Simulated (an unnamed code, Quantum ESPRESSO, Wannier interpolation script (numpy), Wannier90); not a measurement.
# Berry curvature and Hall response of Fe, part 3 of 3

Aim: the intrinsic anomalous Hall and Nernst conductivities of Fe, and how far they are converged.

Quantum ESPRESSO and Wannier90; PBE, plane waves, spinors with spin–orbit coupling; Wannier interpolation.

So far. Step 2 (Self-consistent run): The run ends ferromagnetic, in the typed pattern.

## (10) Sums over the zone

Level of this step: Wannier interpolation of PBE plane-wave DFT on spinors with spin-orbit coupling, PseudoDojo norm-conserving fully relativistic potentials; rigid bands, intrinsic parts; majority spin along the axis (Wannier interpolation script (numpy)).

The Berry curvature peaks sharply where spin–orbit coupling splits states near the Fermi energy, so the sum is repeated on finer meshes, and a temperature smooths the occupation step.

A script takes Wannier90's subspace and gauge as they are, with no iterations of its own, and reads the exact spin matrices. Pairs of states closer than 0.02 eV are damped in the spin and orbital sums (the key broadening serves the optics alone). Meshes are rounded to multiples of the Wannier mesh, and the results are averaged over the point group, which imposes its zeros and equalities. The key l_leaves_out drops the listed p shells from the orbital operator. Vectors are given as (σ_yz, σ_zx, σ_xy). The axis is that of the majority spin, which the programs print as a positive magnetization (up less down electrons); the magnetic moment of electrons points against their spin, so papers that count along it give the other sign.

Contents of berry.in:

```
seed = w
model = wannier90
reduce_mesh = true
fermi_energy = 18.33786
temperature = 300
threads = 4
electrons = 8
moments = 1.585 1.585 0.000
meshes = 42 42 42  84 84 84  126 126 126
outer_window = 9.77 70.02
frozen_window = 9.77 21.34
l_leaves_out = 2  # p shells of the metals
broadening = 0.2
plane = -0.5 -0.0 -0.5  1 0 0  0 0 1
plane_points = 61
node_window = 0.2
node_mesh = 14
```

On the command line:

```
> python berry.py berry.in
```

The program printed:

```text
Wannier interpolation of Berry-phase quantities

 bands 38, functions 18, k-points 343 (7 7 7), neighbours 12
 states in the outer window: 30 to 37; frozen: 10 to 12
 subspace: Omega_I = 9.9161 A^2 [...]; least singular value of the projections 2.34e-01; [...]; share on the trial orbitals 0.9850
 total spread 16.1312 A^2
   n      centre (A)                     spread (A^2)
   1    0.0000    0.0000    0.0000     1.2979
   2    0.0000    0.0000    0.0000     1.2979
   3    0.0000    0.0000    0.0000     1.4403
   4    0.0000    0.0000    0.0000     1.4403
   5    0.0000    0.0000    0.0000     1.4403
   6    0.0000    0.0000    0.0000     1.4403
[...]
sums are averaged over 8 operations of the point group (4 with time reversal)
 Fermi level of the model for 8 electrons at 300 K: 18.3397 eV (+2 meV from the typed one)
 model ready after 19 s

 anomalous Hall conductivity at the Fermi level (S/cm)
   mesh            T = 0: yz          zx          xy    |  T: yz          zx          xy       seconds   points summed
   42   42   42       -662.9      -662.9         0.0  |      -588.9      -588.9         0.0      21.7     74088
   84   84   84       -764.1      -764.1         0.0  |      -627.5      -627.5         0.0      27.5     96040
  126  126  126       -541.8      -541.8         0.0  |      -561.5      -561.5         0.0      83.4    296695
 mesh 42 42 42: spin Hall z:xy x:yz y:zx     543.3     361.1     404.2; orbital    2119.9    2108.0    2097.7; Nernst   0.702   0.702   0.000
 mesh 84 84 84: spin Hall z:xy x:yz y:zx     532.4     373.1     365.9; orbital    2099.6    2108.0    2099.2; Nernst   0.773   0.773   0.000
 mesh 126 126 126: spin Hall z:xy x:yz y:zx     532.7     356.6     349.4; orbital    2119.1    2112.1    2107.6; Nernst   0.255   0.255   0.000
 largest part removed by the averaging on the shifted mesh 42 42 42 (noise of model and mesh): ahc 56, shc 127, ohc 18

 at the Fermi level, T = 300 K: states below 8.000, density of states 1.001 /eV a cell
 anomalous Nernst conductivity yz zx xy (A/(m K)):     0.255     0.255     0.000
 plasma energies xx yy zz (eV):    6.459    6.459    6.464
 spin moment of the model (muB):    1.575    1.575    0.000
 orbital moment about the atoms (muB):   0.0390   0.0390   0.0000
 spin Hall conductivity ((hbar/e) S/cm); rows current, columns field
   x         0.0        0.0      238.3
             0.0        0.0      356.6
          -223.9     -349.4        0.0
   y         0.0        0.0     -356.6
             0.0        0.0     -238.3
           349.4      223.9        0.0
   z        10.4      532.7        0.0
          -532.7      -10.4        0.0
             0.0        0.0        0.0
 orbital (atom-centred) Hall conductivity ((hbar/e) S/cm); rows current, columns field
   x         0.0        0.0       27.4
             0.0        0.0     2112.1
            25.8    -2107.6        0.0
   y         0.0        0.0    -2112.1
             0.0        0.0      -27.4
          2107.6      -25.8        0.0
   z         7.6     2119.1        0.0
         -2119.1       -7.6        0.0
             0.0        0.0        0.0
[...]
curvature map on 61 x 61 points: largest |Omega| x y z (A^2)       10.6       10.6        3.2

 touching points of neighbouring bands within 0.2 eV: 18 found (6 s; the search isn't exhaustive)
    k (fractional)              lower band  E-EF (eV)  Chern number
   0.5000  -0.5000  -0.4652        5       0.031 line or unresolved
  -0.2133  -0.4728   0.3431        7      -0.161 line or unresolved
  -0.4728  -0.2133   0.3431        7      -0.161 line or unresolved
   0.2285  -0.4711  -0.3787        7      -0.129 line or unresolved
  -0.4711   0.2285  -0.3787        7      -0.129 line or unresolved
  -0.4541   0.2275  -0.3867        7      -0.164 line or unresolved
   0.2275  -0.4541  -0.3867        7      -0.164 line or unresolved
   0.4719  -0.4718   0.4999        6       0.094 line or unresolved
   0.2113   0.4695  -0.3404        7      -0.170 line or unresolved
   0.4695   0.2113  -0.3404        7      -0.170 line or unresolved
   0.2284  -0.4741  -0.3772        7      -0.126 line or unresolved
  -0.4741   0.2284  -0.3772        7      -0.126 line or unresolved
  -0.5000   0.5000   0.4652        5       0.031 line or unresolved
   0.2279  -0.4570  -0.3854        7      -0.156 line or unresolved
  -0.4570   0.2279  -0.3854        7      -0.156 line or unresolved
   0.4645  -0.2284   0.3819        7      -0.140 line or unresolved
  -0.3375   0.4455   0.4460        6      -0.075 line or unresolved
   0.4455  -0.3375   0.4460        6      -0.075 line or unresolved

 done after 161 s
```

The job ended after 2.7 min (4 threads of Arm Neoverse N1, shared host; peak memory 0.5 GiB).

The model follows the run's bands within 1.5 eV of the Fermi energy to 6.8 meV r.m.s. and 38 meV at worst, inside the 50 and 400 meV that were set as limits.

On the meshes from coarse to fine the Hall conductivity along the spin axis at 300 K reads -833, -887 and -794 S/cm. The last step changes it by about 12 %, so the sum is not converged.

T = 300 K, mesh [126, 126, 126]. Table of anomalous Hall conductivity, yz = zx by shift of the Fermi energy, zero at the neutral filling:

```tsv
shift of the Fermi energy (eV)	anomalous Hall conductivity, yz = zx (S/cm)
-1.50	493
-1.40	165
-1.30	-273
-1.20	-331
-1.10	-190
-1.00	-596
-0.90	-158
-0.80	250
-0.65	264
-0.55	-11.1
-0.45	-218
-0.35	-430
-0.25	-515
-0.15	-442
-0.05	-530
0.00	-562
0.05	-568
0.15	-486
0.25	-589
0.35	-414
0.45	-315
0.55	-296
0.65	-273
0.80	-269
0.90	-256
1.00	-248
1.10	-257
1.20	-265
1.30	-276
1.40	-296
1.50	-320
```

Sign(Ω) log10(1 + |Ω|/Å²), Ω along x of the filled states over k along [1.0, 0.0, 0.0] and k along [0.0, 0.0, 1.0].

Values, 12 rows by 16 columns, each cell a mean:
```
 0.16  0.16  0.02  0.02  0.02  0.03  0.05  0.19  0.22  0.04  0.02  0.01  0.02  0.02  0.03  0.07
 0.14  0.26  0.04  0.02  0.03  0.04  0.06  0.11  0.24  0.11  0.03  0.02  0.01  0.02  0.03  0.06
 0.07  0.12  0.03  0.03  0.03  0.02  0.02  0.02  0.03  0.09  0.06  0.03  0.02  0.02  0.03  0.04
 0.06  0.10  0.03  0.03  0.04  0.04 -0.01 -0.01  0.02  0.02  0.05  0.05  0.03  0.03  0.04  0.05
 0.09  0.12  0.03  0.02  0.05  0.13  0.06 -0.10 -0.05  0.02  0.02  0.03  0.04  0.03  0.06  0.07
 0.20  0.12  0.02  0.02  0.03  0.10  0.05  0.00 -0.01  0.04  0.04  0.02  0.02  0.01 -0.04  0.13
 0.13 -0.04  0.01  0.02  0.02  0.04  0.04 -0.01  0.00  0.05  0.10  0.03  0.02  0.02  0.12  0.20
 0.07  0.06  0.03  0.04  0.03  0.02  0.02 -0.05 -0.10  0.06  0.13  0.05  0.02  0.03  0.12  0.09
 0.05  0.04  0.03  0.03  0.05  0.05  0.02  0.02 -0.01 -0.01  0.04  0.04  0.03  0.03  0.10  0.06
 0.04  0.03  0.02  0.02  0.03  0.06  0.09  0.03  0.02  0.02  0.02  0.03  0.03  0.03  0.12  0.07
 0.06  0.03  0.02  0.01  0.02  0.03  0.11  0.24  0.11  0.06  0.04  0.03  0.02  0.04  0.26  0.14
 0.07  0.03  0.02  0.02  0.01  0.02  0.04  0.22  0.19  0.05  0.03  0.02  0.02  0.02  0.16  0.16
```
Columns: k along [1.0, 0.0, 0.0] from -0.5 to 0.5; rows upwards: k along [0.0, 0.0, 1.0] from -0.5 to 0.5.

Touching points found near the Fermi energy:

```tsv
k1	k2	k3	lower band of the model	E - EF (eV)	Chern number (0: line or unresolved)
0.5	-0.5	-0.4652	5	0.031	0
-0.2133	-0.4728	0.3431	7	-0.161	0
-0.4728	-0.2133	0.3431	7	-0.161	0
0.2285	-0.4711	-0.3787	7	-0.129	0
-0.4711	0.2285	-0.3787	7	-0.129	0
-0.4541	0.2275	-0.3867	7	-0.164	0
0.2275	-0.4541	-0.3867	7	-0.164	0
0.4719	-0.4718	0.4999	6	0.094	0
0.2113	0.4695	-0.3404	7	-0.17	0
0.4695	0.2113	-0.3404	7	-0.17	0
0.2284	-0.4741	-0.3772	7	-0.126	0
-0.4741	0.2284	-0.3772	7	-0.126	0
-0.5	0.5	0.4652	5	0.031	0
0.2279	-0.457	-0.3854	7	-0.156	0
-0.457	0.2279	-0.3854	7	-0.156	0
0.4645	-0.2284	0.3819	7	-0.14	0
-0.3375	0.4455	0.446	6	-0.075	0
0.4455	-0.3375	0.446	6	-0.075	0
```

## (11) Spin Hall conductivity by postw90

postw90 gives one component by its own formula, as a check of size and sign.

Contents of w.win:

```
(the same file with)
berry = true
berry_task = shc
shc_method = qiao
berry_kmesh = 42 42 42
shc_alpha = 1
shc_beta = 2
shc_gamma = 3
kubo_adpt_smr = false
kubo_smr_fixed_en_width = 0.02
fermi_energy_min = 17.3379
fermi_energy_max = 19.3379
fermi_energy_step = 0.1
```

On the command line:

```
> OMP_NUM_THREADS=1 mpirun -n 4 postw90.x w > shc.out
```

The program printed:

```text
[excerpt: banners, tables of k-points and intermediate centres left out]
                                    SYSTEM
                                    ------
                              Lattice Vectors (Ang)
                    a_1    -1.420163   1.420163   1.420163
                    a_2     1.420163  -1.420163   1.420163
                    a_3     1.420163   1.420163  -1.420163
                   Unit Cell Volume:      11.45710  (Ang^3)
                        Reciprocal-Space Vectors (Ang^-1)
                    b_1     0.000000   2.212135   2.212135
                    b_2     2.212135   0.000000   2.212135
                    b_3     2.212135   2.212135   0.000000
 *----------------------------------------------------------------------------*
 |   Site       Fractional Coordinate          Cartesian Coordinate (Ang)     |
 +----------------------------------------------------------------------------+
 | fe   1   0.00000   0.00000   0.00000   |    0.00000   0.00000   0.00000    |
 *----------------------------------------------------------------------------*
 *-------------------------------- POSTW90 -----------------------------------*
 |  Number of Wannier Functions               :                18             |
 |  Number of electrons per state             :                 1             |
 |  Scissor shift applied to conduction bands :             0.000             |
 |  Number of valence bands                   :       not defined             |
 |  Fermi energy     :      21 steps from   17.338 to   19.338 eV             |
 |  Output verbosity (1=low, 5=high)          :                 1             |
 |  Timing Level (1=low, 5=high)              :                 1             |
 |  Optimisation (0=memory, 3=speed)          :                 3             |
[... cut ...]
 +----------------------------------------------------------------------------+
 | Completeness relation is fully satisfied [Eq. (B1), PRB 56, 12847 (1997)]  |
 +----------------------------------------------------------------------------+
 |                  b_k Vectors (Ang^-1) and Weights (Ang^2)                  |
 |                  ----------------------------------------                  |
 |            No.         b_k(x)      b_k(y)      b_k(z)        w_b           |
 |            ---        --------------------------------     --------        |
 +----------------------------------------------------------------------------+
 |                           b_k Directions (Ang^-1)                          |
 |                           -----------------------                          |
 |            No.           x           y           z                         |
 |            ---        --------------------------------                     |
 +----------------------------------------------------------------------------+
 Reading restart information from file w.chk :
 written on   at 19:26:43 ... done
 Reading overlaps from w.mmn in get_AA_R
 Reading spin matrices from w.spn in get_SS_R : Created
 Reading spin matrices from w.spn in get_SHC_R : Created
 Reading overlaps from w.mmn in get_SHC_R
 Properties calculated in module  b e r r y
   * Spin Hall Conductivity
     Qiao's SHC (Phys.Rev.B 98.214402)
     Fermi energy scan
 Calculation started
 Interpolation grid: 42 42 42
 Using fixed smearing
       fixed smearing width    0.020 eV
 Output data files related to Spin Hall conductivity:
   * w-shc-fermiscan.dat
 All done: postw90 exiting
```

The component asked for, z:xy, has its spin off the axis of the moments.

T = 0 K, mesh [42, 42, 42]. Table of spin Hall conductivity, z:xy by shift of the Fermi energy, zero at the Fermi energy typed for the model:

```tsv
shift of the Fermi energy (eV)	spin Hall conductivity, z:xy ((hbar/e) S/cm)
-1.000	-46
-0.900	320
-0.800	-1444
-0.700	-2288
-0.600	-294
-0.500	-154
-0.400	710
-0.300	138
-0.200	809
-0.100	1020
0.000	581
0.100	434
0.200	519
0.300	344
0.400	166
0.500	386
0.600	441
0.700	91.7
0.800	317
0.900	95.5
1.000	281
```

The scan is centred on the Fermi energy typed for the model. At zero temperature and on this coarse mesh it is a rough check: at zero shift it gives 581, and the dense sum at 300 K gave 533 for this component.

## (12) Results

| Quantity | Value |
| --- | --- |
| state | ferromagnetic |
| anomalous Hall conductivity at 300 K (yz, zx, xy) | -561, -561, 0 S/cm |
| anomalous Nernst conductivity at 300 K | 0.26, 0.26, 0 A/(m K), in doubt |
| Wannier functions | 18, miss along the path 6.8 meV r.m.s. near the Fermi energy |

**Reading.** At 300 K the intrinsic Hall conductivity along the spin axis is -794 S/cm (in doubt, see below). In doubt: the Hall value (not converged in the mesh) and the Nernst value (not converged in the mesh). A shift of the Fermi energy by ±0.1 eV moves the largest component between -568 and -472 S/cm. The curvature on the map reaches about 11 Å². No headline spin Hall value is taken, since the listed components don't have their spin along these moments. Only the intrinsic part is computed; wherever there are carriers, scattering adds side-jump and skew parts of either sign. The typed magnetic state was kept.

Computed beside measured (counted along the magnetisation):

```tsv
run	computed (S/cm)	measured	ratio
PBE	794	1032	0.77
```

**Verdict.** The last run gives 0.77 of the measured value, fair agreement. The cited paper computes 753 S/cm itself, close to the value here, so the miss is not peculiar to this run. The direction of the moments in the measurement isn't matched here. Measured values hold side-jump and skew-scattering parts, disorder and temperature, and differ between samples; the intrinsic part is sensitive to where the functional puts states near the Fermi energy.

[Logs and program files are shortened in this print: banners, set-up blocks, solver, clock and traceback lines can be left out without a mark of their own.]

[Logs are printed without paths, hosts, clocks, repeated set-up lines and the standing remarks that a program may print on its own settings, such as how far it seeks lower states.]

[Hosts, paths, dates, database ids (printed as entryN), source tags and the programs' standing remarks are cut or masked in the printed files.]

[Where a cell is said to come from a database of computed structures, the database is the Materials Project.]

[Lattice constants of own cells that a recipe calls measured were typed without a cited source.]

[This study's Quantum ESPRESSO runs used version 7.5.]
